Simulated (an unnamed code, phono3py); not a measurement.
# SrCl2 (Fm-3m): thermal conductivity with phono3py

Wanted: the sensitivity of κ of SrCl2 to the choices of the transport step.

Experimental results on record:
- thermal conductivity 2.3 W/m/K near room temperature (given in “Predicting the lattice thermal conductivity of solids by solving the Boltzmann transport equation: AFLOW - AAPL an automated, accurate and efficient framework”, 2017, arXiv:1611.05481)

Program: phono3py 4.10.0. Level of theory: DFT RPBE, scalar-relativistic, plane waves, PAW; PAW set soft_1; phono3py on the unnamed code's force constants. Results are calculated unless marked as measured.

### 1. The structure

It takes space group Fm-3m (No. 225, cubic). The conventional cell has a = 7.182 Å, b = 7.182 Å, c = 7.182 Å, α = 90.00°, β = 90.00°, γ = 90.00°. Sr has 8 Cl at 3.11 Å nearest. Cl has 4 Sr at 3.11 Å nearest. Farther neighbours and most contacts between anions are not listed.

Coordinates:

```cif
data_structure
_symmetry_space_group_name_H-M 'Fm-3m'
_symmetry_Int_Tables_number 225
_cell_length_a 7.1818
_cell_length_b 7.1818
_cell_length_c 7.1818
_cell_angle_alpha 90.000
_cell_angle_beta 90.000
_cell_angle_gamma 90.000
_cell_volume 370.43
loop_
_atom_site_label
_atom_site_type_symbol
_atom_site_symmetry_multiplicity
_atom_site_Wyckoff_symbol
_atom_site_fract_x
_atom_site_fract_y
_atom_site_fract_z
_atom_site_occupancy
Sr1 Sr 4 a 0.00000 0.00000 0.00000 1
Cl1 Cl 8 c 0.25000 0.75000 0.75000 1
```

### 2. Relaxation-time solution

The base run: each mode relaxes on its own with natural isotopes, and rates are split into normal and umklapp parts.

File phono3py.yaml:

```yaml
phono3py:
  version: "4.10.0"
  frequency_unit_conversion_factor: 15.633302
  symmetry_tolerance: 1.00000e-05

physical_unit:
  atomic_mass: "AMU"
  length: "angstrom"

space_group:
  type: "Fm-3m"
  number: 225
  Hall_symbol: "-F 4 2 3"

primitive_matrix:
- [  1.000000000000000,  0.000000000000000,  0.000000000000000 ]
- [  0.000000000000000,  1.000000000000000,  0.000000000000000 ]
- [  0.000000000000000,  0.000000000000000,  1.000000000000000 ]

supercell_matrix:
- [   2,   0,   0 ]
- [   0,   2,   0 ]
- [   0,   0,   2 ]

# [primitive_cell block left out]
unit_cell:
  lattice:
  - [     0.000000000000000,     3.590910452700000,     3.590910452700000 ] # a
  - [     3.590910452700000,     0.000000000000000,     3.590910452700000 ] # b
  - [     3.590910452700000,     3.590910452700000,     0.000000000000000 ] # c
  points:
  - symbol: Sr # 1
    coordinates: [  0.000000000000000,  0.000000000000000,  0.000000000000000 ]
    mass: 87.620000
    reduced_to: 1
  - symbol: Cl # 2
    coordinates: [  0.250000000000000,  0.250000000000000,  0.250000000000000 ]
    mass: 35.450000
    reduced_to: 2
  - symbol: Cl # 3
    coordinates: [  0.750000000000000,  0.750000000000000,  0.750000000000000 ]
    mass: 35.450000
    reduced_to: 3

# [supercell block left out]
phonon_supercell_matrix:
- [   4,   0,   0 ]
- [   0,   4,   0 ]
- [   0,   0,   4 ]

# [phonon_primitive_cell block left out]
# [phonon_supercell block left out]
nac:
  born_effective_charge:
  - # 1 (Sr)
    - [  2.511665287173259,  0.000000000000000,  0.000000000000000 ]
    - [  0.000000000000000,  2.511665287173259,  0.000000000000000 ]
    - [  0.000000000000000,  0.000000000000000,  2.511665287173259 ]
  - # 2 (Cl)
    - [ -1.255832643586629,  0.000000000000000,  0.000000000000000 ]
    - [  0.000000000000000, -1.255832643586630,  0.000000000000000 ]
    - [  0.000000000000000,  0.000000000000000, -1.255832643586630 ]
  - # 3 (Cl)
    - [ -1.255832643586629,  0.000000000000000,  0.000000000000000 ]
    - [  0.000000000000000, -1.255832643586630,  0.000000000000000 ]
    - [  0.000000000000000,  0.000000000000000, -1.255832643586630 ]
  dielectric_constant:
    - [  2.742667496170113,  0.000000000000000,  0.000000000000000 ]
    - [  0.000000000000000,  2.742667496170113,  0.000000000000000 ]
    - [  0.000000000000000,  0.000000000000000,  2.742667496170113 ]
  unit_conversion_factor: 14.399645
```

Run with:

```sh
> phono3py phono3py.yaml --mesh 15 15 15 --br --isotope --nu --ts 50 100 150 200 300 400 500 600 800
```

Output:

```text
Rust backend (phonors) using rayon (8 threads).
Running in phono3py.load mode.
Spglib version 2.8.0
----------------------------- General settings -----------------------------
Run mode: conductivity-RTA
HDF5 data compression filter: gzip
Crystal structure was read from "phono3py.yaml".
Supercell (dim): [2 2 2]
Phonon supercell (dim-fc2): [4 4 4]
Primitive matrix:
  [1. 0. 0.]
  [0. 1. 0.]
  [0. 0. 1.]
Spacegroup: Fm-3m (225)
Use -v option to watch primitive cell, unit cell, and supercell structures.
NAC parameters were read from "phono3py.yaml".
fc3 was read from "fc3.hdf5".
fc2 was read from "fc2.hdf5".
----------------------------- Force constants ------------------------------
Max drift of fc3: -0.00000000 (xzx) -0.00000000 (xzx) -0.00000000 (xxz)
Max drift of fc2: 0.00000000 (xx) 0.00000000 (xx)
--------------------------- Calculation settings ---------------------------
Non-analytical term correction (NAC): True
NAC unit conversion factor:  14.39964
BZ integration: Tetrahedron-method
Temperature:  50.0  100.0  150.0  200.0  300.0 ... 800.0
Cutoff frequency: 0.01
Mesh sampling: [ 15 15 15 ]
Generating grid system ... [ 15 15 15 ]
fc3-r2q-transformation over three atoms: True
--------------------------- Phonon calculations ----------------------------
Use NAC by Gonze et al. (no real space sum in current implementation)
  PRB 50, 13035(R) (1994), PRB 55, 10355 (1997)
  G-cutoff distance: 0.92, Number of G-points: 307, Lambda: 0.16
Running harmonic phonon calculations...
-------------------- Lattice thermal conductivity (RTA) --------------------
Running heat capacity calculations...
Running velocity calculations...
Running isotope scattering calculations with tetrahedron method...
======================= Grid point 0 (1/120) =======================
q-point: ( 0.00  0.00  0.00)
Boundary mean free path (millimeter): 1000.000
Mass variance parameters: 6.10e-05 5.83e-04 5.83e-04
Number of triplets: 120
Frequency     group velocity (x, y, z)     |gv|
  -0.000   (   0.000    0.000    0.000)    0.000
  -0.000   (   0.000    0.000    0.000)    0.000
   0.000   (   0.000    0.000    0.000)    0.000
   3.208   (   0.000    0.000    0.000)    0.000
   3.208   (   0.000    0.000    0.000)    0.000
   3.208   (   0.000    0.000    0.000)    0.000
   4.769   (   0.000    0.000    0.000)    0.000
   4.769   (   0.000    0.000    0.000)    0.000
   4.769   (   0.000    0.000    0.000)    0.000
======================= Grid point 1 (2/120) =======================
q-point: ( 0.07  0.00  0.00)
Boundary mean free path (millimeter): 1000.000
Mass variance parameters: 6.10e-05 5.83e-04 5.83e-04
Number of triplets: 344
Frequency     group velocity (x, y, z)     |gv|
   0.389   ( -13.796   13.796   13.796)   23.896
   0.389   ( -13.796   13.796   13.796)   23.896
   0.583   ( -20.708   20.708   20.708)   35.867
   3.218   (  -0.678    0.678    0.678)    1.173
   3.218   (  -0.678    0.678    0.678)    1.173
   4.753   (   1.119   -1.119   -1.119)    1.938
   4.753   (   1.119   -1.119   -1.119)    1.938
[...]
[117 grid points left out]
======================= Grid point 802 (120/120) =======================
q-point: (-0.27  0.47  0.20)
Boundary mean free path (millimeter): 1000.000
Mass variance parameters: 6.10e-05 5.83e-04 5.83e-04
Number of triplets: 904
Frequency     group velocity (x, y, z)     |gv|
[...]
1.920   ( -12.707   -7.219    0.000)   14.614
   2.028   (   2.015    0.351   -0.000)    2.045
   2.976   (  -0.748   21.496   -0.000)   21.509
   3.165   (   1.474  -19.847    0.000)   19.902
   3.831   (   0.667   26.878   -0.000)   26.886
   4.090   (  -2.202  -25.456    0.000)   25.551
   5.207   (   2.228    2.268   -0.000)    3.179
   5.548   (   1.182   -1.844    0.000)    2.191
=================== End of collection of collisions ===================
----------- Thermal conductivity (W/m-k) with tetrahedron method -----------
#  T(K)        xx         yy         zz         yz         xz         xy
   50.0       6.428      6.428      6.428     -0.000     -0.000      0.000
  100.0       2.907      2.907      2.907     -0.000     -0.000      0.000
  150.0       1.919      1.919      1.919     -0.000     -0.000      0.000
  200.0       1.437      1.437      1.437     -0.000     -0.000      0.000
  300.0       0.957      0.957      0.957     -0.000     -0.000      0.000
  400.0       0.718      0.718      0.718     -0.000     -0.000      0.000
  500.0       0.575      0.575      0.575     -0.000     -0.000      0.000
  600.0       0.479      0.479      0.479     -0.000     -0.000      0.000
  800.0       0.359      0.359      0.359     -0.000     -0.000      0.000

Thermal conductivity related properties were written into
"kappa-m151515.hdf5".
Summary of calculation was written in "phono3py.yaml".
```

Wall time 9.9 s (8 threads of Arm Neoverse N1, shared host); peak memory 0.25 GiB.

This step gave:

- κ at 300 K: 0.9575 W/m/K
- κ xx, yy, zz at 300 K: 0.9575, 0.9575, 0.9575 W/m/K
- normal share of three-phonon scattering at 300 K: 0.45

W/m/K. Kappa, by row:

```tsv
T (K)	xx	yy	zz	yz	xz	xy
50	6.428	6.428	6.428	0	0	0
100	2.907	2.907	2.907	0	0	0
150	1.919	1.919	1.919	0	0	0
200	1.437	1.437	1.437	0	0	0
300	0.9575	0.9575	0.9575	0	0	0
400	0.7182	0.7182	0.7182	0	0	0
500	0.5747	0.5747	0.5747	0	0	0
600	0.479	0.479	0.479	0	0	0
800	0.3594	0.3594	0.3594	0	0	0
```

The lattice thermal conductivity, xx by temperature:

```tsv
temperature (K)	lattice thermal conductivity, xx (W/m/K)
50	6.43
100	2.91
150	1.92
200	1.44
300	0.958
400	0.718
500	0.575
600	0.479
800	0.359
```

Mean scattering rate at 300 K against frequency:

```tsv
frequency (THz)	normal (1/ps)	umklapp (1/ps)
0.13	-	-
0.39	0.0863	0.0136
0.64	0.164	0.055
0.90	0.272	0.146
1.16	0.383	0.288
1.42	0.611	0.705
1.67	0.565	0.79
1.93	0.561	0.842
2.19	0.664	0.962
2.45	0.655	0.924
2.71	0.899	1.09
2.96	1.14	1.26
3.22	1.17	1.35
3.48	1.2	1.51
3.74	0.978	1.47
3.99	1.06	1.41
4.25	1.11	1.51
4.51	1.37	1.77
4.77	1.5	1.67
5.02	1.24	2
5.28	1.57	2.21
5.54	1.63	2.47
5.80	1.99	2.14
6.06	2.3	0.874
```

The base value at 300 K is 0.958 W/(m K).

The lattice thermal conductivity, xx is 0.958 W/m/K at 300 K, going as T^-1.0 above 200 K.

### 3. Two programs, one set of constants

This step: DFT RPBE, scalar-relativistic, plane waves, PAW; PAW set soft_1 (unnamed code).

The unnamed code's figure includes its coherence part. Comparison, by row:

```tsv
T (K)	unnamed-code RTA (W/m/K)	phono3py RTA (W/m/K)	difference (%)
50	6.767	6.428	-5.01
100	3.164	2.907	-8.12
150	2.172	1.919	-11.65
200	1.689	1.437	-14.92
300	1.207	0.9575	-20.67
400	0.9637	0.7182	-25.47
500	0.8154	0.5747	-29.52
600	0.7148	0.479	-32.99
800	0.5852	0.3594	-38.59
```

### 4. Without isotopes, third order supercell 2×2×2, supercell 4×4×4

Leaving out the isotope term shows how much the natural mass disorder scatters.

This step: DFT RPBE, scalar-relativistic, plane waves, PAW; PAW set soft_1; phono3py on the unnamed code's force constants (phono3py 4.10.0).

phono3py.yaml is that of step 2.

Run with:

```sh
> phono3py phono3py.yaml --mesh 15 15 15 --br --ts 50 100 150 200 300 400 500 600 800
```

Output:

```text
[banner, memory and clock lines left out]
Rust backend (phonors) using rayon (8 threads).
Running in phono3py.load mode.
Spglib version 2.8.0
----------------------------- General settings -----------------------------
Run mode: conductivity-RTA
HDF5 data compression filter: gzip
Crystal structure was read from "phono3py.yaml".
Supercell (dim): [2 2 2]
Phonon supercell (dim-fc2): [4 4 4]
Primitive matrix:
  [1. 0. 0.]
  [0. 1. 0.]
  [0. 0. 1.]
Spacegroup: Fm-3m (225)
Use -v option to watch primitive cell, unit cell, and supercell structures.
NAC parameters were read from "phono3py.yaml".
fc3 was read from "fc3.hdf5".
fc2 was read from "fc2.hdf5".
----------------------------- Force constants ------------------------------
Max drift of fc3: -0.00000000 (xzx) -0.00000000 (xzx) -0.00000000 (xxz)
Max drift of fc2: 0.00000000 (xx) 0.00000000 (xx)
--------------------------- Calculation settings ---------------------------
Non-analytical term correction (NAC): True
NAC unit conversion factor:  14.39964
BZ integration: Tetrahedron-method
Temperature:  50.0  100.0  150.0  200.0  300.0 ... 800.0
Cutoff frequency: 0.01
Mesh sampling: [ 15 15 15 ]
Generating grid system ... [ 15 15 15 ]
fc3-r2q-transformation over three atoms: True
--------------------------- Phonon calculations ----------------------------
  PRB 50, 13035(R) (1994), PRB 55, 10355 (1997)
  G-cutoff distance: 0.92, Number of G-points: 307, Lambda: 0.16
Running harmonic phonon calculations...
-------------------- Lattice thermal conductivity (RTA) --------------------
Running heat capacity calculations...
Running velocity calculations...
======================= Grid point 0 (1/120) =======================
q-point: ( 0.00  0.00  0.00)
Boundary mean free path (millimeter): 1000.000
Number of triplets: 120
Frequency     group velocity (x, y, z)     |gv|
  -0.000   (   0.000    0.000    0.000)    0.000
  -0.000   (   0.000    0.000    0.000)    0.000
   0.000   (   0.000    0.000    0.000)    0.000
   3.208   (   0.000    0.000    0.000)    0.000
   3.208   (   0.000    0.000    0.000)    0.000
   3.208   (   0.000    0.000    0.000)    0.000
   4.769   (   0.000    0.000    0.000)    0.000
   4.769   (   0.000    0.000    0.000)    0.000
   4.769   (   0.000    0.000    0.000)    0.000
======================= Grid point 1 (2/120) =======================
q-point: ( 0.07  0.00  0.00)
Boundary mean free path (millimeter): 1000.000
Number of triplets: 344
Frequency     group velocity (x, y, z)     |gv|
   0.389   ( -13.796   13.796   13.796)   23.896
   0.389   ( -13.796   13.796   13.796)   23.896
   0.583   ( -20.708   20.708   20.708)   35.867
   3.218   (  -0.678    0.678    0.678)    1.173
   3.218   (  -0.678    0.678    0.678)    1.173
   4.753   (   1.119   -1.119   -1.119)    1.938
   4.753   (   1.119   -1.119   -1.119)    1.938
[...]
[117 grid points left out]
======================= Grid point 802 (120/120) =======================
q-point: (-0.27  0.47  0.20)
Boundary mean free path (millimeter): 1000.000
Number of triplets: 904
Frequency     group velocity (x, y, z)     |gv|
[...]
1.920   ( -12.707   -7.219    0.000)   14.614
   2.028   (   2.015    0.351   -0.000)    2.045
   2.976   (  -0.748   21.496   -0.000)   21.509
   3.165   (   1.474  -19.847    0.000)   19.902
   3.831   (   0.667   26.878   -0.000)   26.886
   4.090   (  -2.202  -25.456    0.000)   25.551
   5.207   (   2.228    2.268   -0.000)    3.179
   5.548   (   1.182   -1.844    0.000)    2.191
=================== End of collection of collisions ===================
----------- Thermal conductivity (W/m-k) with tetrahedron method -----------
#  T(K)        xx         yy         zz         yz         xz         xy
   50.0       6.536      6.536      6.536     -0.000     -0.000      0.000
  100.0       2.932      2.932      2.932     -0.000     -0.000      0.000
  150.0       1.931      1.931      1.931     -0.000     -0.000      0.000
  200.0       1.444      1.444      1.444     -0.000     -0.000      0.000
  300.0       0.961      0.961      0.961     -0.000     -0.000      0.000
  400.0       0.720      0.720      0.720     -0.000     -0.000      0.000
  500.0       0.576      0.576      0.576     -0.000     -0.000      0.000
  600.0       0.480      0.480      0.480     -0.000     -0.000      0.000
  800.0       0.360      0.360      0.360     -0.000     -0.000      0.000

Thermal conductivity related properties were written into
"kappa-m151515.hdf5".
Summary of calculation was written in "phono3py.yaml".
```

The job ended after 7.7 s (8 threads; peak memory 0.25 GiB).

Numbers from this step:

| Quantity | Value |
| --- | --- |
| κ at 300 K | 0.9611 W/m/K |
| κ xx, yy, zz at 300 K | 0.9611, 0.9611, 0.9611 W/m/K |

W/m/K. Kappa, by row:

```tsv
T (K)	xx	yy	zz	yz	xz	xy
50	6.536	6.536	6.536	0	0	0
100	2.932	2.932	2.932	0	0	0
150	1.931	1.931	1.931	0	0	0
200	1.444	1.444	1.444	0	0	0
300	0.9611	0.9611	0.9611	0	0	0
400	0.7205	0.7205	0.7205	0	0	0
500	0.5763	0.5763	0.5763	0	0	0
600	0.4802	0.4802	0.4802	0	0	0
800	0.3601	0.3601	0.3601	0	0	0
```

κ at 300 K goes from 0.958 in the base run to 0.961 W/(m K).

### 5. Another q-mesh, third order supercell 2×2×2, supercell 4×4×4

The q-mesh of the transport sums changes, with the same scattering terms.

phono3py.yaml is that of step 4.

Run with:

```sh
> phono3py phono3py.yaml --mesh 3 3 3 --br --isotope --ts 100 300 600
```

Output:

```text
[banner, memory and clock lines left out]
Rust backend (phonors) using rayon (8 threads).
Running in phono3py.load mode.
Spglib version 2.8.0
----------------------------- General settings -----------------------------
Run mode: conductivity-RTA
HDF5 data compression filter: gzip
Crystal structure was read from "phono3py.yaml".
Supercell (dim): [2 2 2]
Phonon supercell (dim-fc2): [4 4 4]
Primitive matrix:
  [1. 0. 0.]
  [0. 1. 0.]
  [0. 0. 1.]
Spacegroup: Fm-3m (225)
Use -v option to watch primitive cell, unit cell, and supercell structures.
NAC parameters were read from "phono3py.yaml".
fc3 was read from "fc3.hdf5".
fc2 was read from "fc2.hdf5".
----------------------------- Force constants ------------------------------
Max drift of fc3: -0.00000000 (xzx) -0.00000000 (xzx) -0.00000000 (xxz)
Max drift of fc2: 0.00000000 (xx) 0.00000000 (xx)
--------------------------- Calculation settings ---------------------------
Non-analytical term correction (NAC): True
NAC unit conversion factor:  14.39964
BZ integration: Tetrahedron-method
Temperature:  100.0  300.0  600.0
Cutoff frequency: 0.01
Mesh sampling: [ 3 3 3 ]
Generating grid system ... [ 3 3 3 ]
fc3-r2q-transformation over three atoms: True
--------------------------- Phonon calculations ----------------------------
  PRB 50, 13035(R) (1994), PRB 55, 10355 (1997)
  G-cutoff distance: 0.92, Number of G-points: 307, Lambda: 0.16
Running harmonic phonon calculations...
-------------------- Lattice thermal conductivity (RTA) --------------------
Running heat capacity calculations...
Running velocity calculations...
Running isotope scattering calculations with tetrahedron method...
======================= Grid point 0 (1/4) =======================
q-point: ( 0.00  0.00  0.00)
Boundary mean free path (millimeter): 1000.000
Mass variance parameters: 6.10e-05 5.83e-04 5.83e-04
Number of triplets: 4
Frequency     group velocity (x, y, z)     |gv|
  -0.000   (   0.000    0.000    0.000)    0.000
  -0.000   (   0.000    0.000    0.000)    0.000
   0.000   (   0.000    0.000    0.000)    0.000
   3.208   (   0.000    0.000    0.000)    0.000
   3.208   (   0.000    0.000    0.000)    0.000
   3.208   (   0.000    0.000    0.000)    0.000
   4.769   (   0.000    0.000    0.000)    0.000
   4.769   (   0.000    0.000    0.000)    0.000
   4.769   (   0.000    0.000    0.000)    0.000
======================= Grid point 1 (2/4) =======================
q-point: ( 0.33  0.00  0.00)
Boundary mean free path (millimeter): 1000.000
Mass variance parameters: 6.10e-05 5.83e-04 5.83e-04
Number of triplets: 6
Frequency     group velocity (x, y, z)     |gv|
   1.586   (  -5.930    5.930    5.930)   10.271
   1.586   (  -5.930    5.930    5.930)   10.271
   2.573   ( -13.603   13.603   13.603)   23.560
   3.511   (  -5.160    5.160    5.160)    8.938
   3.511   (  -5.160    5.160    5.160)    8.938
   4.384   (   5.281   -5.281   -5.281)    9.146
   4.384   (   5.281   -5.281   -5.281)    9.146
[...]
======================= Grid point 4 (3/4) =======================
q-point: ( 0.33  0.33  0.00)
Boundary mean free path (millimeter): 1000.000
Mass variance parameters: 6.10e-05 5.83e-04 5.83e-04
Number of triplets: 6
Frequency     group velocity (x, y, z)     |gv|
[...]
======================= Grid point 5 (4/4) =======================
q-point: (-0.33  0.33  0.00)
Boundary mean free path (millimeter): 1000.000
Mass variance parameters: 6.10e-05 5.83e-04 5.83e-04
Number of triplets: 8
Frequency     group velocity (x, y, z)     |gv|
[...]
1.903   (   1.612   -1.612    0.000)    2.280
   2.848   (  -8.588    8.588   -0.000)   12.145
   2.982   (  -5.417    5.417   -0.000)    7.661
   3.122   ( -14.862   14.862   -0.000)   21.018
   3.409   (   2.747   -2.747    0.000)    3.884
   4.557   (   8.424   -8.424    0.000)   11.913
   4.908   (  -0.107    0.107   -0.000)    0.151
   5.511   (   4.074   -4.074    0.000)    5.762
=================== End of collection of collisions ===================
----------- Thermal conductivity (W/m-k) with tetrahedron method -----------
#  T(K)        xx         yy         zz         yz         xz         xy
  100.0       1.439      1.439      1.439     -0.000     -0.000      0.000
  300.0       0.510      0.510      0.510     -0.000     -0.000      0.000
  600.0       0.257      0.257      0.257     -0.000     -0.000      0.000

Thermal conductivity related properties were written into
"kappa-m333.hdf5".
Summary of calculation was written in "phono3py.yaml".
```

Wall time 1.6 s (8 threads); peak memory 0.25 GiB.

This step gave:

| Quantity | Value |
| --- | --- |
| κ at 300 K | 0.5097 W/m/K |
| κ xx, yy, zz at 300 K | 0.5097, 0.5097, 0.5097 W/m/K |

W/m/K. Kappa, by row:

```tsv
T (K)	xx	yy	zz	yz	xz	xy
100	1.439	1.439	1.439	0	0	0
300	0.5097	0.5097	0.5097	0	0	0
600	0.2568	0.2568	0.2568	0	0	0
```

This mesh is too coarse for the transport sums: κ at 300 K comes out at 0.510 against 0.958 W/(m K) in the base run.

(Part 1 of 5 ends here.)

[Logs are printed without paths, hosts, clocks, repeated set-up lines and the standing remarks that a program may print on its own settings, such as how far it seeks lower states.]

[Hosts, paths, dates, database ids (printed as entryN), source tags and the programs' standing remarks are cut or masked in the printed files.]

[A step with changed settings may run another functional than the one named; its input shows which.]

[Pressures of single members of a volume series are the stress at the run's cutoff; with an incomplete basis they can lie off −dE/dV of the same runs, and they are not shown converged.]
